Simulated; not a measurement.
## Optical response of a layer of MgBr2 (model structure)

A sheet has no bulk dielectric constant, so the results for MgBr2 (model structure) are given per area. The structure is a model built here, which may or may not match a known phase.

Program: an electronic-structure code. Level of theory: DFT, PBE, plane-wave PAW, default files, scalar-relativistic, independent-particle optical response without local fields. Results are calculated unless marked as measured.

**1. The structure**

The cell holds 3 atoms: 2 Br and 1 Mg. Its edges and angles: a = 3.893 Å, b = 3.893 Å, c = 29.846 Å, α = 90.0°, β = 90.0°, γ = 60.0°. All Mn replaced by Mg in a single layer of MnBr2. Vacuum lies along c. The height across the vacuum is the one that the program set for its solve, not the one typed.

**2. Relaxation**

Spectra hang on bond lengths, so the cell is first brought to its minimum.

This step: DFT, PBE, plane-wave PAW, default files, scalar-relativistic, relaxation.

The input, input.yaml:

```yaml
crystal:
  lattice:
    - [3.89290179, 0.0, 0.0]
    - [1.94645089, 3.37135184, 0.0]
    - [0.0, 0.0, 19.00877751]
  atoms:
    - { symbol: Br, position: [0.66666667, 0.66666667, 0.42048234] }
    - { symbol: Br, position: [0.33333333, 0.33333333, 0.57951766] }
    - { symbol: Mg, position: [0.0, 0.0, 0.5] }
  periodic: [true, true, false]
kpoints:
  mp_grid: { grid: [8, 8, 1] }
scf:
  occupations: { method: fermi_dirac, width: 0.05 }
hamiltonian:
  xc: pbe
  pseudopotentials: { kind: paw }
output:
  forces: true
  stress: true
relax:
  f_tol: 0.02
  max_steps: 50
  cell: {}
```

Launch:

```sh
dft run input.yaml --threads 4 --pin off --max-ram 8192MiB --backend cpu --events-out ev --progress --plain --runs-dir out
```

Numbers of over 12 decimals in the logs are rounded to 6 here.

The log of the run:

```text
Warning: crystal.periodic: the lattice vector that does not repeat stood 0.000° off the slab's normal, 19.009 Å along it as the deck builds it. The run solves the slab on a vector along the normal, 29.846 Å long, with every atom where it was (on the deck's vector they left 15.99 Å outside them, and the widest stretch free of ions among them is 1.51 Å). A fractional position that the run reports is one of the run's ce [...]
crystal.periodic: the lattice vector that does not repeat stood 0.000° off the slab's normal, 19.009 Å along it as the deck builds it. The run solves the slab on a vector along the normal, 29.846 Å long, with every atom where it was (on the deck's vector they left 15.99 Å outside them, and the widest stretch free of ions among them is 1.51 Å). A fractional position that the run reports is one of the run's cell, which [...]
Engine: dft, x86_64-unknown-linux-gnu
Pseudopotentials: kind: paw
Pseudopotential: Br, paw, valence charge 7, recommended cutoff 420 eV (normal), Br.paw
Pseudopotential: Mg, paw, valence charge 10, recommended cutoff 420 eV (normal), Mg.paw
Functional definition: PBE
  parameter kappa = 0.804
  parameter beta = 0.066725
  exchange = pbe_x(kappa = kappa, mu = beta*pi^2/3)
  correlation = pbe_c(beta = beta)
Crystal: 3 atoms, lattice volume = 391.711 Å³
Basis set: ecut = 420 eV, 7791 PW (Γ), exchange–correlation on 54×54×400 points (8 copies of the dense FFT grid, shifted against one another)
Bands: 16, of which v1, the nominal top of the filled ones, is band 12 counted from 1 (11 counted from 0)
Symmetry: 12 space group operations
Space group: P-3m1 (ITA 164), of the structure as read, at distance tolerance 7.3e-5 Å
k-points: 10 of 64
Non-local potential: Br, projectors of the file, l = 0: 2, l = 1: 2, l = 2: 2
Non-local potential: Mg, projectors of the file, l = 0: 3, l = 1: 2, l = 2: 1
PAW form: soft (Blöchl's): semilocal exchange-correlation on the pseudo side does not see the compensation charge
PAW one-centre angular grid: Br, 110 points (default); XC on 64 Gauss nodes
PAW one-centre angular grid: Mg, 110 points (default); XC on 64 Gauss nodes
Initial density: superposition of atomic densities (neutral atoms: chi_scale 0, normalization atom), corrected by the library's trained network
Initial wavefunctions: pseudopotential atomic-orbital guess
Functional: x = pbe(κ = 0.804, μ = 0.219515), c = pbe(β = 0.066725)
SCF iter   1: F=—  HF=-7494.684105 eV  |F-HF|=—  |Δ(HF+E_count)|=         —  Δρ=3.05e-4  dr2=6.35e-4  ethr=1.77e-3  ⟨swp⟩=15.7  Hψ=1586  notcnv=0
preconditioner: auto → none  [insulator: Δε(μ)=4.730 eV  Ē_g=11.477 eV  σ=0.050 eV  W_gap=1.00  n_scr=16 (ndim 8)  ℏωp=7.5 eV  f_vac=0.766  D(μ)=0.00/eV (n_scr^D=0)  ε∞_Penn≈1.4]
SCF iter   2: F=—  HF=-7494.685968 eV  |F-HF|=—  |Δ(HF+E_count)|=   1.86e-3  Δρ=2.48e-4  dr2=7.94e-4  ethr=2.64e-6  ⟨swp⟩=3.7  Hψ=523  notcnv=0
SCF iter   3: F=—  HF=-7494.685818 eV  |F-HF|=—  |Δ(HF+E_count)|=   1.50e-4  Δρ=1.08e-4  dr2=4.41e-5  ethr=2.64e-6  ⟨swp⟩=2.0  Hψ=212  notcnv=0
SCF iter   4: F=—  HF=-7494.685881 eV  |F-HF|=—  |Δ(HF+E_count)|=   6.23e-5  Δρ=3.39e-5  dr2=8.37e-6  ethr=1.84e-7  ⟨swp⟩=3.1  Hψ=321  notcnv=0
SCF iter   5: F=—  HF=-7494.685881 eV  |F-HF|=—  |Δ(HF+E_count)|=   3.04e-7  Δρ=1.04e-5  dr2=6.73e-7  ethr=3.49e-8  ⟨swp⟩=2.2  Hψ=228  notcnv=0
SCF iter   6: F=—  HF=-7494.685882 eV  |F-HF|=—  |Δ(HF+E_count)|=   8.05e-7  Δρ=3.74e-6  dr2=1.96e-7  ethr=2.80e-9  ⟨swp⟩=2.5  Hψ=261  notcnv=0
SCF iter   7: F=-7494.685882 eV  HF=-7494.685882 eV  |F-HF|=3.00e-9  |Δ(HF+E_count)|=   4.54e-8  Δρ=5.92e-7  dr2=4.35e-9  ethr=4.17e-10  ⟨swp⟩=6.2  Hψ=660  notcnv=0
SCF 1 converged in 7 iterations: F = -7494.685882 eV  dr2 = 4.35e-9
  greatest PAW one-centre occupation: 1.000 electrons in one spin orbital (limit 2), on the Mg atom at site 2 (counted from 0), in its partial waves of l = 0
relax step   1: F+E_penalty+E_count = -7494.68588165 eV  Δ(F+E_penalty+E_count) = +0.000e0 eV  max|allowed force component| = 4.514e-2 eV/Å  Δτ_max = 0.0000 Å  P = -0.193 N/m  Ω = 391.711 Å³  fix = [c, alpha, beta]  reactions: c +0.000 N/m  (7 SCF iters, dr2 threshold 1.00e-7 eV, accepted)
Crystal: 3 atoms, lattice volume = 391.092 Å³
Basis set: ecut = 420 eV, 7767 PW (Γ), exchange–correlation on 54×54×400 points (8 copies of the dense FFT grid, shifted against one another)
Initial density: handed on by an earlier stage of this run
Initial wavefunctions: those handed on with the density
iter 1 solved again at ethr=1.89e-6 eV; its pass at ethr=3.10e-3 eV (dr2=4.53e-4 eV) is discarded
SCF iter   1: F=—  HF=-7494.686273 eV  |F-HF|=—  |Δ(HF+E_count)|=         —  Δρ=2.15e-4  dr2=4.94e-4  ethr=1.89e-6  ⟨swp⟩=3.6  Hψ=1249  notcnv=0
preconditioner: auto → none  [insulator: Δε(μ)=4.776 eV  Ē_g=11.511 eV  σ=0.050 eV  W_gap=1.00  n_scr=16 (ndim 8)  ℏωp=7.5 eV  f_vac=0.768  D(μ)=0.00/eV (n_scr^D=0)  ε∞_Penn≈1.4]
SCF iter   2: F=—  HF=-7494.686163 eV  |F-HF|=—  |Δ(HF+E_count)|=   1.11e-4  Δρ=1.05e-4  dr2=1.12e-4  ethr=1.89e-6  ⟨swp⟩=2.0  Hψ=219  notcnv=0
SCF iter   3: F=—  HF=-7494.686110 eV  |F-HF|=—  |Δ(HF+E_count)|=   5.27e-5  Δρ=5.12e-5  dr2=9.23e-6  ethr=4.68e-7  ⟨swp⟩=2.5  Hψ=245  notcnv=0
SCF iter   4: F=—  HF=-7494.686109 eV  |F-HF|=—  |Δ(HF+E_count)|=   1.11e-6  Δρ=9.97e-6  dr2=2.66e-7  ethr=3.85e-8  ⟨swp⟩=2.5  Hψ=254  notcnv=0
SCF iter   5: F=-7494.686109 eV  HF=-7494.686109 eV  |F-HF|=1.44e-8  |Δ(HF+E_count)|=   1.04e-7  Δρ=2.05e-6  dr2=2.45e-8  ethr=5.31e-10  ⟨swp⟩=7.1  Hψ=753  notcnv=0
SCF 2 converged in 5 iterations: F = -7494.686109 eV  dr2 = 2.45e-8
relax step   2: F+E_penalty+E_count = -7494.68610887 eV  Δ(F+E_penalty+E_count) = -2.272e-4 eV  max|allowed force component| = 3.956e-2 eV/Å  Δτ_max = 0.0139 Å  P = -0.016 N/m  Ω = 391.092 Å³  energy of the carried Pulay correction = +7.688e-6 eV  fix = [c, alpha, beta]  reactions: c -0.000 N/m  (5 SCF iters, dr2 threshold 1.27e-7 eV, accepted)
Crystal: 3 atoms, lattice volume = 390.534 Å³
Basis set: ecut = 420 eV, 7743 PW (Γ), exchange–correlation on 54×54×400 points (8 copies of the dense FFT grid, shifted against one another)
iter 1 solved again at ethr=3.53e-7 eV; its pass at ethr=3.10e-3 eV (dr2=8.47e-5 eV) is discarded
SCF iter   1: F=—  HF=-7494.686503 eV  |F-HF|=—  |Δ(HF+E_count)|=         —  Δρ=1.10e-4  dr2=9.89e-5  ethr=3.53e-7  ⟨swp⟩=4.2  Hψ=1241  notcnv=0
preconditioner: auto → none  [insulator: Δε(μ)=4.767 eV  Ē_g=11.501 eV  σ=0.050 eV  W_gap=1.00  n_scr=16 (ndim 8)  ℏωp=7.5 eV  f_vac=0.767  D(μ)=0.00/eV (n_scr^D=0)  ε∞_Penn≈1.4]
SCF iter   2: F=—  HF=-7494.686476 eV  |F-HF|=—  |Δ(HF+E_count)|=   2.70e-5  Δρ=5.01e-5  dr2=2.00e-5  ethr=3.53e-7  ⟨swp⟩=2.0  Hψ=216  notcnv=0
SCF iter   3: F=—  HF=-7494.686471 eV  |F-HF|=—  |Δ(HF+E_count)|=   4.74e-6  Δρ=2.54e-5  dr2=2.78e-6  ethr=8.34e-8  ⟨swp⟩=2.4  Hψ=229  notcnv=0
SCF iter   4: F=—  HF=-7494.686471 eV  |F-HF|=—  |Δ(HF+E_count)|=   3.28e-7  Δρ=8.43e-6  dr2=2.43e-7  ethr=1.16e-8  ⟨swp⟩=2.6  Hψ=257  notcnv=0
SCF iter   5: F=-7494.686471 eV  HF=-7494.686471 eV  |F-HF|=1.35e-9  |Δ(HF+E_count)|=   1.67e-8  Δρ=1.56e-6  dr2=9.86e-9  ethr=4.08e-10  ⟨swp⟩=6.9  Hψ=689  notcnv=0
SCF 3 converged in 5 iterations: F = -7494.686471 eV  dr2 = 9.86e-9
relax step   3: F+E_penalty+E_count = -7494.68647094 eV  Δ(F+E_penalty+E_count) = -3.621e-4 eV  max|allowed force component| = 2.033e-3 eV/Å  Δτ_max = 0.0076 Å  P = -0.050 N/m  Ω = 390.534 Å³  energy of the carried Pulay correction = +1.464e-5 eV  fix = [c, alpha, beta]  reactions: c -0.000 N/m  (5 SCF iters, dr2 threshold 9.78e-8 eV, accepted)
[...]
relax step   4: F+E_penalty+E_count = -7494.68652486 eV  Δ(F+E_penalty+E_count) = -5.392e-5 eV  max|allowed force component| = 2.029e-3 eV/Å  Δτ_max = 0.0018 Å  P = -0.026 N/m  Ω = 389.949 Å³  energy of the carried Pulay correction = +2.193e-5 eV  fix = [c, alpha, beta]  reactions: c -0.000 N/m  (5 SCF iters, dr2 threshold 3.74e-9 eV, accepted)
Initial wavefunctions: pseudopotential atomic-orbital guess (no wavefunctions were taken with the density)
iter 1 solved again at ethr=1.08e-5 eV; its pass at ethr=3.10e-3 eV (dr2=2.60e-3 eV) is discarded
SCF iter   1: F=—  HF=-7494.686520 eV  |F-HF|=—  |Δ(HF+E_count)|=         —  Δρ=2.47e-6  dr2=9.62e-9  ethr=1.08e-5  ⟨swp⟩=4.0  Hψ=2144  notcnv=0
eigensolver tolerance schedule: the retry pair's looser diagonalisation over-reported the residual by 270084.26 of it (diagonalisation noise at an unbounded share of the residual, at the tolerance the schedule requests for it); recorded, not acted on — ethr = c·dr2/N_el stays at c = 1.0e-1
SCF iter   2: F=—  HF=-7494.686502 eV  |F-HF|=—  |Δ(HF+E_count)|=   1.83e-5  Δρ=1.59e-6  dr2=6.37e-9  ethr=4.01e-11  ⟨swp⟩=7.2  Hψ=687  notcnv=0
SCF iter   3: F=—  HF=-7494.686502 eV  |F-HF|=—  |Δ(HF+E_count)|=  8.90e-10  Δρ=1.01e-6  dr2=1.74e-9  ethr=2.66e-11  ⟨swp⟩=2.0  Hψ=223  notcnv=0
SCF iter   4: F=—  HF=-7494.686502 eV  |F-HF|=—  |Δ(HF+E_count)|=  6.13e-10  Δρ=3.65e-7  dr2=3.21e-10  ethr=7.26e-12  ⟨swp⟩=2.2  Hψ=233  notcnv=0
SCF iter   5: F=—  HF=-7494.686502 eV  |F-HF|=—  |Δ(HF+E_count)|=  7.46e-11  Δρ=1.42e-7  dr2=5.25e-11  ethr=1.34e-12  ⟨swp⟩=2.8  Hψ=254  notcnv=0
SCF iter   6: F=-7494.686502 eV  HF=-7494.686502 eV  |F-HF|=2.73e-12  |Δ(HF+E_count)|=  1.73e-11  Δρ=2.66e-8  dr2=8.68e-13  ethr=1.00e-12  ⟨swp⟩=8.8  Hψ=889  notcnv=0
SCF 5 converged in 6 iterations: F = -7494.686502 eV  dr2 = 8.68e-13
relax step   5: F+E_penalty+E_count = -7494.68650158 eV  Δ(F+E_penalty+E_count) = +2.328e-5 eV  max|allowed force component| = 2.022e-3 eV/Å  Δτ_max = 0.0000 Å  P = -0.026 N/m  Ω = 389.949 Å³  fix = [c, alpha, beta]  reactions: c -0.000 N/m  stress off target by 2.55e-2 N/m on what of the cell is left free  SCF on the basis re-selected at this cell (its energy is not comparable with the rows above)  (6 SCF iters)
basis re-selected at this cell: Δ(F+E_penalty+E_count) = +2.328e-5 eV, ΔP = +0.000 N/m vs the last step (what re-selecting the basis moved, of the pressure what is left beyond the Pulay correction that the steps carried, after the strain that the cell walked since its last selection, with what the two solves' SCF thresholds leave and, on support functions, any second-order correction that the steps lacked; it is no m [...]
SCF converged after 6 iterations
Free energy (F): -7494.686502 eV
Harris-Foulkes:  -7494.686502 eV  (|F-HF|=2.73e-12)
Internal energy: -7494.686502 eV  (E = F + TS)
E sigma→0 (E₀):  -7494.686502 eV
Fermi energy:    -4.998268 eV
--- Per-component energies (eV) ---
  E_band       = -639.912398
  E_kinetic    = 343.232733
  E_local      = -26069.174046  (includes V_loc(G=0)·N_el)
  E_nonlocal   = 235.966044
  E_hartree    = 12573.796258
  E_xc         = -558.417675
  E_vxc        = -245.074781  (∫ρ·V_xc dr)
  E_paw        = -4786.294019  (= ΣΔE_a)
  E_vpaw       = -52.454882  (= ΣTr[D̂ρ^β])
  E_aug_tail   = -0.000007  (compensation charges beyond the density's cutoff)
  E_ewald      = 10766.204211
  E_smearing   = -0.000000  (= −TS)
  E_closure    = -0.000000  (closes the sum)
  Σ components = -7494.686502   (vs F -7494.686502, Δ=0.00e0)
--- Forces (eV/Å), atoms counted from 1 ---
  atom   1  Br    -0.00000000     0.00000000     0.00202176
  atom   2  Br     0.00000000    -0.00000000    -0.00202176
  atom   3  Mg     0.00000000     0.00000000     0.00000000
  max |Σ_I F_I| component: 1.85e-17 eV/Å
--- 2D stress c σ (N/m, compression-positive) ---
       -0.025526       0.000000       0.000000
        0.000000      -0.025526       0.000000
        0.000000       0.000000      -0.000000
  P = ½ c Tr σ = -0.0255 N/m
--- Relaxed structure (4 steps of the walk, 4 accepted, 1 SCFs on fresh bases) ---
  F+E_penalty+E_count = -7494.68650158 eV   max|allowed force component| = 2.022e-3 eV/Å   (the final SCF, on the basis selected at the relaxed cell)
  cell:  # Å, volume = 389.9488 Å³
    - [3.884136, 2.8802512643980797e-9, 0]
    - [1.942068, 3.363761, 0]
    - [0, 0, 29.846134]
  atoms:
    - { symbol: Br, position: [0.666667, 0.666667, 0.267955] }
    - { symbol: Br, position: [0.333333, 0.333333, 0.368937] }
    - { symbol: Mg, position: [0, 0, 0.318446] }
```

It took 5.7 s on 4 threads of Intel Xeon Platinum 8259CL at 2.50GHz (Skylake/Cascade Lake), shared host; peak memory 0.65 GiB; 20 s of CPU time.

With the open boundary the program solves in a cell lengthened to 29.8 Å along the normal; volumes below are of that cell.

The steps of the relaxation:

```
step  energy less that of the first step (eV)  largest force component (eV/Å)  volume (Å³)
   1                                   0.0000                          0.0451       391.71
   2                                  -0.0002                          0.0396       391.09
   3                                  -0.0006                          0.0020       390.53
   4                                  -0.0006                          0.0020       389.95
  5*                                  -0.0006                          0.0020       389.95
```

Relaxation steps marked * repeat the geometry before them on a plane-wave basis chosen anew for their cell, so energy and pressure can jump there.

The run keeps the 12 symmetry operations that it works with, so distortions that break them were not tested.

```
cell as run  before  after  change
      a (Å)   3.893  3.884  -0.2 %
      b (Å)   3.893  3.884  -0.2 %
```

The relaxed structure:

```cif
data_structure
_symmetry_space_group_name_H-M 'P 1'
_symmetry_Int_Tables_number 1
_cell_length_a 3.8841
_cell_length_b 3.8841
_cell_length_c 29.8461
_cell_angle_alpha 90.000
_cell_angle_beta 90.000
_cell_angle_gamma 60.000
_cell_volume 389.95
loop_
_atom_site_label
_atom_site_type_symbol
_atom_site_fract_x
_atom_site_fract_y
_atom_site_fract_z
_atom_site_occupancy
Br1 Br 0.66667 0.66667 0.26796 1
Br2 Br 0.33333 0.33333 0.36894 1
Mg3 Mg 0.00000 0.00000 0.31845 1
```

The relaxation ends with a largest force component of 0.0020 eV/Å.

**3. Ground state and bands**

First the ground state: is it a metal or has it a gap?

This step: DFT, PBE, plane-wave PAW, default files, scalar-relativistic, ground state.

The cell differs from the one that the last finished run ended in (c 29.846 → 18.010 Å).

The input, input.yaml:

```yaml
crystal:
  lattice:
    - [3.8841361295, 2.9e-09, 0.0]
    - [1.9420680623, 3.3637605614, 0.0]
    - [0.0, 0.0, 18.01]
  atoms:
    - { symbol: Br, position: [0.6666666667, 0.6666666667, 0.4163261602] }
    - { symbol: Br, position: [0.3333333333, 0.3333333333, 0.5836738398] }
    - { symbol: Mg, position: [0.0, 0.0, 0.5] }
kpoints:
  mp_grid: { grid: [8, 8, 1] }
  band_path:
    path:
      - [0.0, 0.0, 0.0]
      - [0.0, -0.5, 0.0]
      - [0.33333333, -0.33333333, 0.0]
      - [0.0, 0.0, 0.0]
    npoints: 20
scf:
  occupations: { method: fermi_dirac, width: 0.05 }
  n_extra_bands: 7
hamiltonian:
  xc: pbe
  pseudopotentials: { kind: paw }
output:
  forces: true
  stress: true
  populations: true
  write_bands: true
```

The log of the run:

```text
[...]
Crystal: 3 atoms, lattice volume = 235.306 Å³
Basis set: ecut = 420 eV, 4693 PW (Γ), exchange–correlation on 54×54×250 points (8 copies of the dense FFT grid, shifted against one another)
Bands: 19, of which v1, the nominal top of the filled ones, is band 12 counted from 1 (11 counted from 0)
Symmetry: 12 space group operations
[...]
k-points: 10 of 64
[...]
SCF iter   1: F=—  HF=-7494.684156 eV  |F-HF|=—  |Δ(HF+E_count)|=         —  Δρ=4.02e-4  dr2=4.68e-4  ethr=1.77e-3  ⟨swp⟩=10.4  Hψ=1338  notcnv=0  defer=1
[...]
SCF iter   7: F=-7494.686504 eV  HF=-7494.686504 eV  |F-HF|=2.18e-11  |Δ(HF+E_count)|=   7.24e-9  Δρ=3.52e-7  dr2=2.87e-10  ethr=1.09e-10  ⟨swp⟩=5.7  Hψ=797  notcnv=0
SCF 1 converged in 7 iterations: F = -7494.686504 eV  dr2 = 2.87e-10
[...]
NSCF: frozen V_eff on 61 k-points
SCF converged after 7 iterations
an eigenvalue changed by more than its tolerance at an iteration that met the thresholds in force, so the SCF went on 1 time: the last check found none over its tolerance
Free energy (F): -7494.686504 eV
[...]
Internal energy: -7494.686504 eV  (E = F + TS)
E sigma→0 (E₀):  -7494.686504 eV
Fermi energy:    -1.630585 eV
[...]
--- Forces (eV/Å), atoms counted from 1 ---
  atom   1  Br    -0.00000000     0.00000000     0.00201905
  atom   2  Br     0.00000000    -0.00000000    -0.00201905
  atom   3  Mg    -0.00000000     0.00000000     0.00000000
  max |Σ_I F_I| component: 4.63e-18 eV/Å
--- Stress (GPa, compression-positive) ---
       -0.014177      -0.000000      -0.000000
       -0.000000      -0.014177      -0.000000
       -0.000000      -0.000000      -0.004151
  P = ⅓ Tr σ = -0.0108 GPa (-0.108 kbar)
--- Band table (eV; the first three rows and the last of 10) ---
  k-point 0: bands = [... 8 lower, -4.3680, -4.3680, -4.0533, -4.0533, 0.7112, 1.9664, 3.1235, 3.1304, ... 3 higher]
  k-point 1: bands = [... 8 lower, -4.5064, -4.4822, -4.3179, -4.0947, 1.2489, 2.5004, 3.2480, 3.2904, ... 3 higher]
  k-point 2: bands = [... 8 lower, -5.1127, -4.7816, -4.3410, -4.2266, 1.9472, 2.6984, 3.5300, 3.8865, ... 3 higher]
  k-point 9: bands = [... 8 lower, -6.0714, -5.5012, -4.6848, -4.5199, 2.2293, 4.0099, 4.1390, 4.9390, ... 3 higher]
--- Löwdin populations: 3 sites ---
  site symbol       q [e]
     0     Br      7.6136
     1     Br      7.6136
     2     Mg      8.5902
  spilling = 0.007608 (of n_electrons = 24.000000)
```

Elapsed: 2.6 s, on 4 threads; peak memory 0.55 GiB; 9.1 s of CPU time.

Read-outs, printed or worked out from the files:

```
free energy                  : -7494.6865 eV
Fermi energy                 : -1.631 eV
gap by band count            : 4.765 eV
electrons                    : 24
symmetry operations          : 12
gap on the k-mesh            : 4.765 eV
gap on the path              : 4.765 eV
least direct gap on the path : 4.765 eV
```

There is a gap, 4.76 eV on the path, so no carriers' term is needed.

Electronic bands along the path, in eV, zero at the Fermi level; v1 is the highest filled band, c1 the lowest empty one:

```
  point     v4     v3     v2     v1    c1    c2    c3    c4
      Γ  -2.74  -2.74  -2.42  -2.42  2.34  3.60  4.75  4.76
halfway  -3.48  -3.15  -2.71  -2.60  3.58  4.33  5.16  5.52
      M  -3.50  -3.47  -2.92  -2.80  3.01  4.40  5.03  6.27
halfway  -4.04  -3.62  -3.04  -2.86  3.58  5.16  5.55  6.34
      K  -4.63  -4.02  -2.97  -2.97  3.93  5.77  5.77  7.04
halfway  -3.84  -3.10  -2.96  -2.66  3.91  4.93  5.01  5.85
      Γ  -2.74  -2.74  -2.42  -2.42  2.34  3.60  4.75  4.76
```

(Continued in part 2 of 2.)

[Logs are printed without paths, hosts, clocks, repeated set-up lines and the standing remarks that a program may print on its own settings, such as how far it seeks lower states.]

[Hosts, paths, dates, database ids (printed as entryN), source tags and the programs' standing remarks are cut or masked in the printed files.]
